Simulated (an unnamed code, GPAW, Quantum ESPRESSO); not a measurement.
# Angle-resolved view of monolayer ZrHBr, part 2 of 3

Wanted: the bands by layer, the work function or ionisation potential, and valence spectra of monolayer ZrHBr.

unnamed code, Quantum ESPRESSO 7.5 and GPAW 26.7.0; DFT, LDA, plane-wave PAW, default files, scalar-relativistic (the session's first sound run).

So far, work function, upper face (eV): step 3 (relaxing the atoms) 3.75.

**4. Bands by layer (continued)**

The DOS has structure finer than the step of the table below, so its rows give means over 1 eV, whole bins alone (the curve runs from -29.8 to 2.23 eV). Peaks (eV: height): total -27.5: 22.3, -16.9: 7.22, -6.5: 5.74, -4.7: 7.19; Br 4p -6.5: 3.23, -4.7: 4.59; Zr 4d -4.8: 1.44, -1.8: 2.96, -0.8: 3.42, 0.4: 3.45; H 1s -27.8: 0.307, -7.5: 0.761, -6.4: 1.01, -4.7: 1.02; Zr 5s -17.3: 0.357, -7.5: 0.471, -1.7: 0.312, -0.8: 0.136.

* holds the states left over by the projection beside any projected weight of its own. The DOS by E, zero at the Fermi level; means over each step; 7 of 8 lines; values in states/eV/cell:

```csv
E (eV),total,Br 4p,Zr 4d,H 1s,Zr 5s,Zr 5p*,Br 4s
-29,0,0,0,0,0,0,0
-28,6.82,0.0447,0.0265,0.0922,0.0228,0,0.0206
-27,5.18,0.0180,0.0153,0.00613,0.00857,0,0.00395
-26,0,0,0,0,0,0,0
-25,0,0,0,0,0,0,0
-24,0,0,0,0,0,0,0
-23,0,0,0,0,0,0,0
-22,0,0,0,0,0,0,0
-21,0,0,0,0,0,0,0
-20,0,0,0,0,0,0,0
-19,0,0,0,0,0,0,0
-18,0.128,4.6e-4,0.00220,9.1e-5,0.0210,0.00156,0.102
-17,3.85,0.0210,0.239,0.00648,0.213,0.0419,3.32
-16,0.0266,5.6e-5,0.00214,5.1e-5,2.0e-4,2.5e-4,0.0239
-15,0,0,0,0,0,0,0
-14,0,0,0,0,0,0,0
-13,0,0,0,0,0,0,0
-12,0,0,0,0,0,0,0
-11,0,0,0,0,0,0,0
-10,0,0,0,0,0,0,0
-9,0.0128,0.00217,1.8e-4,0.00508,0.00433,2.7e-4,7.2e-4
-8,0.788,0.168,0.0813,0.286,0.205,0.0203,0.0274
-7,3.05,1.59,0.607,0.507,0.259,0.0558,0.0272
-6,3.74,2.30,0.659,0.555,0.0868,0.0896,0.0422
-5,4.88,3.24,0.961,0.503,0.0542,0.0647,0.0491
-4,3.50,2.67,0.538,0.241,0.00844,0.0420,0.00750
-3,0.0310,0.0255,0.00516,3.6e-5,1.9e-6,2.2e-4,0
-2,1.34,0.108,1.03,0.0126,0.0998,0.0819,0.00770
-1,1.92,0.101,1.64,0.0212,0.0919,0.0618,0.00189
0,2.14,0.151,1.88,0.0124,0.0253,0.0752,7.8e-4
1,2.27,0.239,1.89,0.0112,0.0153,0.108,0.00662
```

Simulated valence spectra by photon energy, shown to 13 eV, since a deeper line would dwarf them at some energies; the 100 % can be that line's tail at the edge; this run's widths, added to any smearing of the DOS itself: Gaussian 0.2 eV, Lorentzian 0.05 eV plus 0.05 an eV of depth. The intensity by binding energy, zero at the Fermi level; values in % of the maximum within 13 eV:

```csv
binding energy (eV),21.2 eV,40.8 eV,100 eV,1486.7 eV,8047.8 eV
-1.0,0.747,0.977,0.719,0.813,0.865
-0.5,1.30,1.64,1.04,1.16,1.05
0.0,20.9,25.3,10.6,11.9,4.80
0.5,49.6,59.8,25.2,28.1,11.5
1.0,39.9,48.1,20.7,23.0,10.2
1.5,39.7,47.7,22.2,24.3,13.6
2.0,23.5,28.1,13.5,14.8,8.48
2.5,3.85,4.35,3.37,3.56,3.35
3.0,4.85,5.10,4.90,5.09,5.21
3.5,18.6,18.3,19.3,20.0,20.3
4.0,60.1,58.6,62.1,63.8,64.3
4.5,96.9,96.1,97.8,98.3,98.5
5.0,81.4,81.9,81.3,81.6,82.2
5.5,48.0,47.5,50.5,51.4,53.8
6.0,58.7,59.2,60.1,58.8,61.2
6.5,68.1,69.5,66.6,65.2,65.4
7.0,41.5,42.8,41.7,40.3,42.7
7.5,24.5,26.5,25.1,22.4,26.2
8.0,9.45,10.6,11.3,9.41,13.2
8.5,4.18,4.85,5.47,4.72,6.90
9.0,2.01,2.49,2.76,2.64,3.70
9.5,1.29,1.75,2.00,2.01,2.93
10.0,0.932,1.40,1.69,1.73,2.68
10.5,0.713,1.20,1.56,1.61,2.64
11.0,0.567,1.09,1.52,1.57,2.72
11.5,-,1.03,1.56,1.59,2.92
12.0,-,1.00,1.67,1.67,3.23
12.5,-,1.01,1.87,1.82,3.68
```

Maxima picked by a test of local sharpness, so broad peaks and shoulders can be missing; peaks within 0.45 eV of a curve's cut are left out. Valence peaks, by row:

```csv
photon energy (eV),binding energy (eV),height (% of the maximum within 13 eV),main shell,its share (%)
21.2,6.4,70.15,Br 4p,59.89
21.2,4.65,100,Br 4p,65.7
21.2,1.7,59.2,Zr 4d,91.45
21.2,0.75,74.3,Zr 4d,94.95
40.8,27.55,203.1,Zr 4p,99.27
40.8,16.9,15.51,Br 4s,59.84
40.8,6.4,71.63,Br 4p,51.91
40.8,4.65,100,Br 4p,58.15
40.8,1.7,70.99,Zr 4d,92.77
40.8,0.75,89.59,Zr 4d,95.79
100,27.55,137.2,Zr 4p,98.65
100,16.95,97.86,Br 4s,96.29
100,6.4,68.5,Br 4p,73.91
100,4.6,100,Br 4p,79.92
100,1.7,33.23,Zr 4d,74.66
100,0.75,37.81,Zr 4d,85.51
1487,27.55,281.4,Zr 4p,99.51
1487,16.95,67.49,Br 4s,93.41
1487,6.4,66.8,Br 4p,79.25
1487,4.6,100,Br 4p,83.56
1487,1.7,36.33,Zr 4d,77.51
1487,0.75,42.04,Zr 4d,87.27
8048,27.55,402.5,Zr 4p,99.42
8048,16.95,193.4,Br 4s,97.34
8048,6.4,66.81,Br 4p,86
8048,4.6,100,Br 4p,90.7
8048,1.7,20.17,Zr 4d,36.63
8048,0.75,17.24,Zr 4d,55.86
```

The planar mean, electrostatic potential oscillates, so the rows of the table below give means over windows of 1 Å about each position, cut where the curve ends. Its maxima inside the range that stand out by 2 % of the span (Å: eV): 8.6: -4.48, 10.9: 0.206, 13.2: -4.48. Its minima: 7.7: -13.5, 9.4: -15.9, 12.3: -15.9, 14.1: -13.5.

From the Fermi level. Planar mean, electrostatic potential against z; means over each step:

```csv
z (Å),"planar mean, electrostatic potential (eV)"
0,3.75
1,3.75
2,3.75
3,3.75
4,3.75
5,3.73
6,3.34
7,-4.00
8,-10.2
9,-10.4
10,-10.3
11,-1.70
12,-12.8
13,-8.13
14,-11.4
15,-0.876
16,3.55
17,3.74
18,3.75
19,3.75
20,3.75
21,3.75
```

The intensity has structure finer than the step of the table below, so its rows give means over 2 eV, whole bins alone (the curve runs from -29.8 to 1.43 eV). Peaks (eV: height): Br K-beta valence -5.0: 100.0; Br K-beta valence, E along x -4.8: 97.2; Br K-beta valence, E along y -4.8: 97.2; Br K-beta valence, E along z -5.1: 106; Br L3-N1 -17.0: 99.9.

Shapes are the site's partial DOS without matrix elements, which overweights lines from ligand s bands. Table of intensity by emission energy less the core level's binding energy, zero at the Fermi level; means over each step; values in % of the unpolarised maximum:

```csv
emission energy less the core level's binding energy (eV),Br K-beta valence,"Br K-beta valence, E along x","Br K-beta valence, E along y","Br K-beta valence, E along z",Br L3-N1,Zr L-beta2
-28,1.10,1.02,1.02,1.25,1.31,1.12
-26,1.03,0.988,0.988,1.13,1.47,0.915
-24,0.953,0.935,0.935,0.988,2.11,0.744
-22,1.09,1.08,1.08,1.10,4.03,0.935
-20,1.39,1.40,1.40,1.37,11.1,1.63
-18,1.94,1.98,1.98,1.85,56.4,4.65
-16,2.65,2.68,2.68,2.58,58.8,5.40
-14,3.84,3.82,3.82,3.86,11.5,2.84
-12,6.54,6.49,6.49,6.64,4.18,3.39
-10,14.0,13.8,13.8,14.3,2.41,6.71
-8,40.6,40.6,40.6,40.6,2.91,23.9
-6,87.0,85.1,85.1,90.9,3.61,53.4
-4,80.5,81.6,81.6,78.3,2.17,51.3
-2,29.7,30.1,30.1,28.8,0.972,70.6
0,12.2,11.7,11.7,13.1,0.548,65.7
```

Sums over each group's atoms; left-over states aren't shared out by site. Site centres, by row:

```csv
group,element,shell,occupied states,centre of occupied part (eV),centre up to the window's top (eV)
layer 1,Br,4s,1.819,-16.54,-16.13
layer 1,Br,4p,5.166,-5.387,-4.98
layer 2,Zr,5s,0.5452,-8.7,-8.067
layer 2,Zr,4p,5.869,-27.54,-27.54
layer 2,Zr,4d,3.245,-3.774,-1.44
layer 3,H,1s,1.121,-6.966,-6.608
inner group,H,1s,1.121,-6.966,-6.608
inner group,Zr,5s,0.5452,-8.7,-8.067
inner group,Zr,4p,5.869,-27.54,-27.54
inner group,Zr,4d,3.245,-3.774,-1.44
other layers,Br,4s,1.819,-16.54,-16.13
other layers,Br,4p,5.166,-5.387,-4.98
```

Shapes are the site's partial DOS without matrix elements, which overweights lines from ligand s bands. Emission peaks, by row:

```csv
line,energy (eV),height (%)
Br K-beta valence,-4.95,100
"Br K-beta valence, E along x",-4.8,97.22
"Br K-beta valence, E along y",-4.8,97.22
"Br K-beta valence, E along z",-5.05,106.4
Br L3-N1,-16.95,100
Zr L-beta2,-16.9,7.254
Zr L-beta2,-4.8,62.05
Zr L-beta2,-0.9,100
```

Recipe: projected DOS times atomic cross section and asymmetry factor (unpolarised light, 54.7° from the beam), occupied states only, Fermi edge at 77 K, a Lorentzian width of 0.05 eV growing by 0.05 eV per eV of binding energy, and a resolution of 0.2 eV. Each atom is damped by exp[−depth/(λ cos θ)], θ = 60° from the normal, λ from the universal curve. Curves are cut 10 eV under the photon energy, above any shell that the free atom's threshold puts out of reach, or at the lower edge of the window: 11.2 eV at 21.2 eV, 29.8 eV at 40.8 eV, 29.8 eV at 100 eV, 29.8 eV at 1486.7 eV and 29.8 eV at 8047.8 eV. A star in tables and legends marks shells that hold the states left over by the projection (0.7 % of the filled ones), a stand-in for orbitals that the files don't project on. Matrix elements of the solid and inelastic losses aren't modelled, nor non-dipole terms, which matter above 3 keV.

Share of each shell in the spectrum's area (%), by photon energy:

```csv
shell,21.2 eV,40.8 eV,100 eV,1486.7 eV,8047.8 eV
Br 4s,0.0,2.0,21.7,10.9,22.6
Br 4p,49.5,18.7,27.6,21.6,16.3
Zr 4p,0.0,52.0,37.7,58.4,58.1
Zr 4d,45.3,24.4,10.0,8.5,1.5
H 1s,5.1,2.6,2.0,0.0,0.0
```

Cross sections used, in Mb an electron:

```csv
shell,21.2 eV,40.8 eV,100 eV,1486.7 eV,8047.8 eV
Br 4s,-,0.062,0.072,0.0013,3.9e-5
Br 4p,3.2,0.20,0.032,8.7e-4,9.9e-6
Zr 4p,-,1.0,0.067,0.0024,3.5e-5
Zr 4d,5.5,0.79,0.029,5.6e-4,1.5e-6
H 1s,1.9,0.29,0.019,3.0e-6,9.6e-9
```

Regions along c: top from 12.0 to 18.1 Å, middle from 9.8 to 12.0 Å. The top region's edge passes close to a layer, so the weights are only a guide.

States with weight above 0.08 nearest the zero at K of the zone, within the window kept, -7.9 to 2.5 eV (levels that the program groups as degenerate share a row):

```csv
E (eV),"weight, total","weight, top","weight, middle"
-6.55,2.00,0.60,0.79
-6.41,1.00,0.48,0.04
-6.35,1.00,0.49,0.02
-5.80,2.00,0.88,0.25
-4.80,2.00,0.70,0.60
-1.88,1.00,0.18,0.63
0.34,1.00,0.39,0.21
0.57,1.00,0.37,0.26
2.20,2.00,0.72,0.55
2.24,1.00,0.34,0.32
```

States with weight above 0.08 nearest the zero at Γ of the zone, within the window kept, -7.9 to 2.5 eV (levels that the program groups as degenerate share a row):

```csv
E (eV),"weight, total","weight, top","weight, middle"
-7.16,1.00,0.37,0.26
-4.97,1.00,0.37,0.26
-4.06,1.00,0.31,0.38
-3.64,2.00,0.96,0.07
-3.59,2.00,0.97,0.05
-0.77,1.00,0.36,0.28
-0.01,2.00,0.63,0.74
0.51,2.00,0.74,0.52
2.12,2.00,0.69,0.62
2.23,2.00,0.64,0.72
```

States with weight above 0.08 nearest the zero at M of the zone, within the window kept, -7.9 to 2.5 eV (levels that the program groups as degenerate share a row):

```csv
E (eV),"weight, total","weight, top","weight, middle"
-6.26,1.00,0.36,0.27
-6.23,1.00,0.29,0.41
-5.03,1.00,0.31,0.39
-4.75,1.00,0.36,0.28
-4.42,1.00,0.48,0.04
-4.35,1.00,0.49,0.03
-1.72,1.00,0.27,0.46
-0.82,1.00,0.39,0.23
0.85,1.00,0.23,0.55
2.02,1.00,0.36,0.28
```

The largest force component on a free atom is 0.113 eV/Å. The relaxation held a dispersion term that this run leaves out, so the two needn't agree; the term doesn't enter the levels. At the Fermi level the DOS is 2.00 states/eV a cell, and on the broadened curves Zr 4d holds 92 % of the total there.

**5. The same cell in Quantum ESPRESSO**

This step: DFT, LDA, plane waves, ultrasoft GBRV pseudopotentials, scalar-relativistic (Quantum ESPRESSO 7.5).

The main run's cell is run in Quantum ESPRESSO, with other potentials, to see which digits hang on the program.

Input file scf.in:

```
&control
  calculation = 'scf'
  prefix = 'pes'
  outdir = './tmp'
  pseudo_dir = './pp'
  tprnfor = .true.
/
&system
  ibrav = 0
  nat = 6
  ntyp = 3
  ecutwfc = 40.0
  ecutrho = 200.0
  occupations = 'smearing'
  nbnd = 28
  smearing = 'fd'
  degauss = 0.00367
/
&electrons
  conv_thr = 6e-09
  mixing_beta = 0.3
  electron_maxstep = 120
  mixing_mode = 'local-TF'
/
ATOMIC_SPECIES
Br 79.9040 br_lda_v1.4.uspp.F.UPF
Zr 91.2240 zr_lda_v1.uspp.F.UPF
H 1.0080 h_lda_v1.4.uspp.F.UPF
CELL_PARAMETERS angstrom
 3.450975235 -0.000000000 0.000000000
 -1.725487617 2.988632221 0.000000000
 0.000000000 0.000000000 21.775042781
ATOMIC_POSITIONS crystal
Br 0.666666667 0.333333333 0.647897380
Zr 0.333333333 0.666666667 0.564083887
H 0.666666667 0.333333333 0.527222885
H 0.333333333 0.666666667 0.472777115
Zr 0.666666667 0.333333333 0.435916113
Br 0.333333333 0.666666667 0.352102620
K_POINTS automatic
12 12 1 0 0 0
```

Run with:

```bash
$ OMP_NUM_THREADS=1 mpirun -n 8 pw.x -nk 8 -in scf.in > scf.out
```

Numbers from this step:

```yaml
free_energy: -4005.7209 eV
fermi_energy: 2.615 eV
```

**6. Quantum ESPRESSO: planar potential**

pp.x writes the bare plus Hartree potential and average.x takes its planar mean, whose flat part in the vacuum is the vacuum level.

Input file pp.in:

```
&inputpp
  prefix = 'pes'
  outdir = './tmp'
  filplot = 'v.dat'
  plot_num = 11
/
```

Input file average.in:

```
1
v.dat
1.0
400
3
3.779
```

Run with:

```bash
$ OMP_NUM_THREADS=1 pp.x -in pp.in > pp.out
$ OMP_NUM_THREADS=1 average.x < average.in > average.out
```

This step gave:

- work function, upper face: 3.751 eV
- work function, lower face: 3.751 eV

From the Fermi level. Planar mean, electrostatic potential against z:

z (Å), planar mean, electrostatic potential (eV) and a bar from the least value:
```
        0        3.8 ############################
        1        3.8 ############################
        2        3.8 ############################
        3        3.8 ############################
        4        3.8 ############################
        5        3.7 ############################
        6        3.5 ############################
        7       -2.4 ####################
        8       -0.6 #######################
        9      -12.8 ########
       10      -12.6 ########
       11        0.0 #######################
       12      -19.1 
       13       -7.0 ###############
       14        5.5 ##############################
       15        0.6 ########################
       16        3.6 ############################
       17        3.7 ############################
       18        3.8 ############################
       19        3.8 ############################
       20        3.8 ############################
       21        3.8 ############################
```

**7. Projected DOS and spectra**

projwfc.x splits the states by atom and shell, which the spectra need, since each shell has its own cross section.

Input file projwfc.in:

```
&projwfc
  prefix = 'pes'
  outdir = './tmp'
  filpdos = 'pes'
  ngauss = 0
  degauss = 0.01102
  DeltaE = 0.05
  Emin = -27.39
  Emax = 14.61
/
```

Run with:

```bash
$ OMP_NUM_THREADS=1 mpirun -n 8 projwfc.x -in projwfc.in > projwfc.out
```

This step gave:

```
share of occupied states in no projected shell : 0.003 of the occupied states in the window
DOS at the Fermi level                         : 1.995 states/eV/cell
```

(Part 2 of 3 ends here.)

[Logs are printed without paths, hosts, clocks, repeated set-up lines and the standing remarks that a program may print on its own settings, such as how far it seeks lower states.]

[Hosts, paths, dates, database ids (printed as entryN), source tags and the programs' standing remarks are cut or masked in the printed files.]

[Maps of the electrostatic potential energy from the unnamed code leave out the sawtooth potential of an applied field or a dipole correction, so their vacuum need not be flat; work functions include it.]
